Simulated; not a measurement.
# SiS2 (layers cut from the bulk crystal): band gap by G0W0 on PBE

How far does one-shot GW move the PBE gap of SiS2 (layers cut from the bulk crystal)?

Method: PBE, then G0W0 on it, plane waves, PAW.

### Step 1. The structure

The cell holds 12 atoms: 8 S and 4 Si. Its edges and angles: a = 7.947 Å, b = 5.880 Å, c = 33.200 Å, α = 90.0°, β = 90.0°, γ = 90.0°. It derives from SiS2. Vacuum lies along c.

The start is a generated structure, not a measured one. At the settings of the band run the largest force is still 0.09 eV/Å. The Coulomb interaction is cut off across the vacuum.

### Step 2. Relaxing the structure

The structure is relaxed first.

This step: DFT, PBE-D3(BJ), plane waves, PAW; PAW set soft_1.

Input file input.yaml:

```yaml
crystal:
  lattice:
    - [7.94685621, 0.0, 0.0]
    - [0.0, 5.8795711752, 0.0]
    - [0.0, 0.0, 33.2]
  atoms:
    - { symbol: S, position: [0.64643501, 0.01583565, 0.4545304978] }
    - { symbol: S, position: [0.85356499, 0.51583565, 0.4545304978] }
    - { symbol: S, position: [0.10322235, 0.98007174, 0.4584499137] }
    - { symbol: S, position: [0.39677765, 0.48007174, 0.4584499137] }
    - { symbol: Si, position: [0.86453094, 0.85404008, 0.4781171884] }
    - { symbol: Si, position: [0.63546906, 0.35404008, 0.4781171884] }
    - { symbol: Si, position: [0.36453094, 0.51722014, 0.5218828116] }
    - { symbol: Si, position: [0.13546906, 0.01722014, 0.5218828116] }
    - { symbol: S, position: [0.89677765, 0.89118848, 0.5415500863] }
    - { symbol: S, position: [0.60322235, 0.39118848, 0.5415500863] }
    - { symbol: S, position: [0.14643501, 0.35542457, 0.5454695022] }
    - { symbol: S, position: [0.35356499, 0.85542457, 0.5454695022] }
  periodic: [true, true, false]
kpoints:
  mp_grid: { grid: [2, 4, 1] }
hamiltonian:
  xc: pbe
  dispersion: d3bj
  pseudopotentials: { kind: paw, paw: { folder: soft_1 } }
scf:
  occupations: { method: fermi_dirac, width: 0.02 }
relax:
  f_tol: 0.01
  max_steps: 100
  cell: {}
```

On the command line:

```bash
$ dft run input.yaml --threads 4 --pin off --max-ram 17510MiB --backend cpu --events-out ev --progress --plain --runs-dir out
```

Numbers of over 12 decimals in the logs are rounded to 6 here.

What it wrote:

```text
Engine: dft, aarch64-unknown-linux-gnu
Pseudopotentials: kind: paw
Pseudopotential: S, paw, valence charge 6, recommended cutoff 420 eV (normal), soft_1/S.paw
Pseudopotential: Si, paw, valence charge 4, recommended cutoff 420 eV (normal), soft_1/Si.paw
Functional definition: PBE
  parameter kappa = 0.804
  parameter beta = 0.066725
  exchange = pbe_x(kappa = kappa, mu = beta*pi^2/3)
  correlation = pbe_c(beta = beta)
Crystal: 12 atoms, lattice volume = 1551.240 Å³
Basis set: ecut = 420 eV, 30347 PW (Γ), exchange–correlation on 108×80×450 points (8 copies of the dense FFT grid, shifted against one another)
Bands: 44, of which v1, the nominal top of the filled ones, is band 32 counted from 1 (31 counted from 0)
Symmetry: 4 space group operations
Space group: P21/c (ITA 14), of the structure as read, at distance tolerance 1.2e-4 Å
k-points: 6 of 8
Non-local potential: S, projectors of the file, l = 0: 2, l = 1: 2, l = 2: 1
Non-local potential: Si, projectors of the file, l = 0: 2, l = 1: 2, l = 2: 1
PAW form: soft (Blöchl's): semilocal exchange-correlation on the pseudo side does not see the compensation charge
PAW one-centre angular grid: S, 110 points (default); XC on 64 Gauss nodes
PAW one-centre angular grid: Si, 110 points (default); XC on 64 Gauss nodes
Initial density: superposition of atomic densities (neutral atoms: chi_scale 0, normalization atom)
Initial wavefunctions: pseudopotential atomic-orbital guess
Functional: x = pbe(κ = 0.804, μ = 0.219515), c = pbe(β = 0.066725)
SCF iter   1: F=—  HF=-9771.661090 eV  |F-HF|=—  |Δ(HF+E_count)|=         —  Δρ=1.89e-2  dr2=6.08e0  ethr=3.10e-3  ⟨swp⟩=17.7  Hψ=2421  notcnv=0
preconditioner: auto → Resta (q_TF=auto, 1.604 Å⁻¹)  ε∞=1.5  [insulator: Δε(μ)=3.876 eV  Ē_g=10.424 eV  σ=0.020 eV  W_gap=1.00  n_scr=114 (ndim 8)  ℏωp=7.5 eV  f_vac=0.778  D(μ)=0.00/eV (n_scr^D=0)  ε∞_Penn≈1.5  vacuum switching on, ρ_ref=7.9e-3 e/Å³]
SCF iter   2: F=—  HF=-9769.917735 eV  |F-HF|=—  |Δ(HF+E_count)|=    1.74e0  Δρ=7.90e-3  dr2=6.23e-1  ethr=3.10e-3  ⟨swp⟩=3.0  Hψ=549  notcnv=0  defer=45
SCF iter   3: F=—  HF=-9769.851088 eV  |F-HF|=—  |Δ(HF+E_count)|=   6.66e-2  Δρ=2.42e-3  dr2=8.57e-2  ethr=9.73e-4  ⟨swp⟩=3.5  Hψ=479  notcnv=0  defer=45
SCF iter   4: F=—  HF=-9769.850372 eV  |F-HF|=—  |Δ(HF+E_count)|=   7.16e-4  Δρ=8.05e-4  dr2=2.86e-2  ethr=1.34e-4  ⟨swp⟩=4.2  Hψ=569  notcnv=0  defer=45
SCF iter   5: F=—  HF=-9769.843820 eV  |F-HF|=—  |Δ(HF+E_count)|=   6.55e-3  Δρ=1.29e-4  dr2=2.82e-4  ethr=4.47e-5  ⟨swp⟩=3.0  Hψ=407  notcnv=0  defer=45
SCF iter   6: F=—  HF=-9769.843933 eV  |F-HF|=—  |Δ(HF+E_count)|=   1.14e-4  Δρ=5.97e-5  dr2=3.78e-5  ethr=4.41e-7  ⟨swp⟩=4.0  Hψ=736  notcnv=0  defer=45
SCF iter   7: F=—  HF=-9769.844038 eV  |F-HF|=—  |Δ(HF+E_count)|=   1.05e-4  Δρ=1.50e-5  dr2=5.27e-6  ethr=5.90e-8  ⟨swp⟩=2.7  Hψ=489  notcnv=0  defer=45
SCF iter   8: F=—  HF=-9769.844039 eV  |F-HF|=—  |Δ(HF+E_count)|=   6.81e-7  Δρ=4.19e-6  dr2=4.91e-7  ethr=8.23e-9  ⟨swp⟩=3.2  Hψ=498  notcnv=0  defer=45
SCF iter   9: F=-9769.844039 eV  HF=-9769.844039 eV  |F-HF|=1.94e-8  |Δ(HF+E_count)|=   8.10e-9  Δρ=1.31e-6  dr2=2.04e-8  ethr=1.56e-10  ⟨swp⟩=7.0  Hψ=1348  notcnv=0
SCF 1 converged in 9 iterations: F = -9769.844039 eV  dr2 = 2.04e-8
  greatest PAW one-centre occupation: 0.864 electrons in one spin orbital (limit 2), on the S atom at site 9 (counted from 0), in its partial waves of l = 0
relax step   1: F+E_penalty+E_count = -9769.84403900 eV  Δ(F+E_penalty+E_count) = +0.000e0 eV  max|allowed force component| = 2.541e-1 eV/Å  Δτ_max = 0.0000 Å  P = +0.276 N/m  Ω = 1551.240 Å³  fix = [c, alpha, beta]  reactions: c +0.000 N/m; alpha -0.000 N/m/rad  (9 SCF iters, dr2 threshold 1.00e-7 eV, accepted)
[...]
relax step   2: F+E_penalty+E_count = -9769.87445787 eV  Δ(F+E_penalty+E_count) = -3.042e-2 eV  max|allowed force component| = 5.737e-2 eV/Å  Δτ_max = 0.0406 Å  P = +0.037 N/m  Ω = 1529.874 Å³  energy of the carried Pulay correction = +2.294e-4 eV  fix = [c, alpha, beta]  reactions: c -0.000 N/m; alpha -0.000 N/m/rad  (6 SCF iters, dr2 threshold 1.20e-6 eV, accepted)
[...]
relax step   3: F+E_penalty+E_count = -9769.88211832 eV  Δ(F+E_penalty+E_count) = -7.660e-3 eV  max|allowed force component| = 2.387e-2 eV/Å  Δτ_max = 0.0354 Å  P = -0.132 N/m  Ω = 1519.233 Å³  energy of the carried Pulay correction = +3.449e-4 eV  fix = [c, alpha, beta]  reactions: c -0.000 N/m; alpha +0.000 N/m/rad  (6 SCF iters, dr2 threshold 2.06e-7 eV, accepted)
[...]
relax step   4: F+E_penalty+E_count = -9769.88679533 eV  Δ(F+E_penalty+E_count) = -4.677e-3 eV  max|allowed force component| = 5.576e-2 eV/Å  Δτ_max = 0.0324 Å  P = +0.002 N/m  Ω = 1504.149 Å³  energy of the carried Pulay correction = +5.099e-4 eV  fix = [c, alpha, beta]  reactions: c +0.000 N/m; alpha -0.000 N/m/rad  (7 SCF iters, dr2 threshold 7.91e-8 eV, accepted)
[...]
relax step   5: F+E_penalty+E_count = -9769.88952608 eV  Δ(F+E_penalty+E_count) = -2.731e-3 eV  max|allowed force component| = 2.316e-2 eV/Å  Δτ_max = 0.0245 Å  P = -0.005 N/m  Ω = 1496.151 Å³  energy of the carried Pulay correction = +5.981e-4 eV  fix = [c, alpha, beta]  reactions: c -0.000 N/m; alpha +0.000 N/m/rad  (6 SCF iters, dr2 threshold 1.94e-7 eV, accepted)
[...]
relax step   6: F+E_penalty+E_count = -9769.88968175 eV  Δ(F+E_penalty+E_count) = -1.557e-4 eV  max|allowed force component| = 1.919e-3 eV/Å  Δτ_max = 0.0042 Å  P = -0.004 N/m  Ω = 1494.650 Å³  energy of the carried Pulay correction = +6.147e-4 eV  fix = [c, alpha, beta]  reactions: c -0.000 N/m; alpha -0.000 N/m/rad  (5 SCF iters, dr2 threshold 3.35e-8 eV, accepted)
[...]
relax step   7: F+E_penalty+E_count = -9769.88913113 eV  Δ(F+E_penalty+E_count) = +5.506e-4 eV  max|allowed force component| = 1.877e-3 eV/Å  Δτ_max = 0.0000 Å  P = -0.005 N/m  Ω = 1494.650 Å³  fix = [c, alpha, beta]  reactions: c -0.000 N/m; alpha -0.000 N/m/rad  stress off target by 9.91e-3 N/m on what of the cell is left free  SCF on the basis re-selected at this cell (its energy is not comparable with the rows above)  (6 SCF iters)
basis re-selected at this cell: Δ(F+E_penalty+E_count) = +5.506e-4 eV, ΔP = -0.000 N/m vs the last step (what re-selecting the basis moved, of the pressure what is left beyond the Pulay correction that the steps carried, after the strain that the cell walked since its last selection, with what the two solves' SCF thresholds leave and, on support functions, any second-order correction that the steps lacked; it is no m [...]
SCF converged after 6 iterations
Free energy (F): -9769.889131 eV
Harris-Foulkes:  -9769.889131 eV  (|F-HF|=7.28e-11)
Internal energy: -9769.889131 eV  (E = F + TS)
E sigma→0 (E₀):  -9769.889131 eV
Fermi energy:    -4.841401 eV
--- Per-component energies (eV) ---
  E_band       = -745.826980
  E_kinetic    = 1016.289063
  E_local      = -56101.024191  (includes V_loc(G=0)·N_el)
  E_nonlocal   = 363.282553
  E_hartree    = 27456.397731
  E_xc         = -937.799653
  E_vxc        = -853.240842  (∫ρ·V_xc dr)
  E_paw        = -6914.490742  (= ΣΔE_a)
  E_vpaw       = -83.929229  (= ΣTr[D̂ρ^β])
  E_aug_tail   = 0.000137  (compensation charges beyond the density's cutoff)
  E_ewald      = 25349.780138
  E_disp       = -2.324166  (pairwise vdW)
  E_smearing   = -0.000000  (= −TS)
  E_closure    = 0.000000  (closes the sum)
  Σ components = -9769.889131   (vs F -9769.889131, Δ=0.00e0)
--- Forces (eV/Å), atoms counted from 1 ---
  atom   1  S     -0.00075149     0.00069839    -0.00104452
  atom   2  S      0.00075149     0.00069839    -0.00104452
  atom   3  S     -0.00150623    -0.00051539    -0.00032286
  atom   4  S      0.00150623    -0.00051539    -0.00032286
  atom   5  Si     0.00187684    -0.00006116    -0.00054037
  atom   6  Si    -0.00187684    -0.00006116    -0.00054037
  atom   7  Si     0.00187684     0.00006116     0.00054037
  atom   8  Si    -0.00187684     0.00006116     0.00054037
  atom   9  S      0.00150623     0.00051539     0.00032286
  atom  10  S     -0.00150623     0.00051539     0.00032286
  atom  11  S     -0.00075149    -0.00069839     0.00104452
  atom  12  S      0.00075149    -0.00069839     0.00104452
  max |Σ_I F_I| component: 2.17e-19 eV/Å
--- 2D stress c σ (N/m, compression-positive) ---
       -0.009912       0.000000      -0.000000
        0.000000       0.000541       0.000000
       -0.000000       0.000000      -0.000000
  P = ½ c Tr σ = -0.0047 N/m
--- Relaxed structure (6 steps of the walk, 6 accepted, 1 SCFs on fresh bases) ---
  F+E_penalty+E_count = -9769.88913113 eV   max|allowed force component| = 1.877e-3 eV/Å   (the final SCF, on the basis selected at the relaxed cell)
  cell:  # Å, volume = 1494.6501 Å³
    - [7.683286, 0, 0]
    - [0, 5.859417, 0]
    - [0, 0, 33.2]
  atoms:
    - { symbol: S, position: [0.638113, 0.011158, 0.452513] }
    - { symbol: S, position: [0.861887, 0.511158, 0.452513] }
    - { symbol: S, position: [0.111728, 0.986868, 0.458952] }
    - { symbol: S, position: [0.388272, 0.486868, 0.458952] }
    - { symbol: Si, position: [0.864251, 0.850275, 0.477013] }
    - { symbol: Si, position: [0.635749, 0.350275, 0.477013] }
    - { symbol: Si, position: [0.364251, 0.520985, 0.522987] }
    - { symbol: Si, position: [0.135749, 0.020985, 0.522987] }
    - { symbol: S, position: [0.888272, 0.884392, 0.541048] }
    - { symbol: S, position: [0.611728, 0.384392, 0.541048] }
    - { symbol: S, position: [0.138113, 0.360102, 0.547487] }
    - { symbol: S, position: [0.361887, 0.860102, 0.547487] }
```

The job ended after 52 s (4 threads of Arm Neoverse V1, shared host; peak memory 2.1 GiB).

The steps of the relaxation:

```
step  energy less that of the first step (eV)  largest force component (eV/Å)  volume (Å³)
   1                                   0.0000                          0.2541      1551.24
   2                                  -0.0304                          0.0574      1529.87
   3                                  -0.0381                          0.0239      1519.23
   4                                  -0.0428                          0.0558      1504.15
   5                                  -0.0455                          0.0232      1496.15
   6                                  -0.0456                          0.0019      1494.65
  7*                                  -0.0451                          0.0019      1494.65
```

Relaxation steps marked * repeat the geometry before them on a plane-wave basis chosen anew for their cell, so energy and pressure can jump there.

The run keeps the 4 symmetry operations that it works with, so distortions that break them were not tested.

```
cell as run  before  after  change
      a (Å)   7.947  7.683  -3.3 %
      b (Å)   5.880  5.859  -0.3 %
```

The atoms that moved most (Å, along periodic axes as changes of fractional coordinates times the final cell, across vacuum about the mean position):

```
atom      dx      dy      dz  length
 S12   0.064   0.027   0.067   0.097
 S11  -0.064   0.027   0.067   0.097
  S1  -0.064  -0.027  -0.067   0.097
  S2   0.064  -0.027  -0.067   0.097
  S3   0.065   0.040   0.017   0.078
  S9  -0.065  -0.040  -0.017   0.078
  S4  -0.065   0.040   0.017   0.078
 S10   0.065  -0.040  -0.017   0.078
```

(Continued in part 2 of 3.)

[Paths, hosts, dates, memory and timing lines, banners, echoed tables and standing remarks are left out of the program output.]

[Logs are printed without paths, hosts, clocks, repeated set-up lines and the standing remarks that a program may print on its own settings, such as how far it seeks lower states.]

[Runs of the session that timed out or met a known fault of the program may be left out.]

[Cells called generated may have been cut or substituted from an entry of the Crystallography Open Database or the Materials Project.]

[Hosts, paths, dates, database ids (printed as entryN), source tags and the programs' standing remarks are cut or masked in the printed files.]
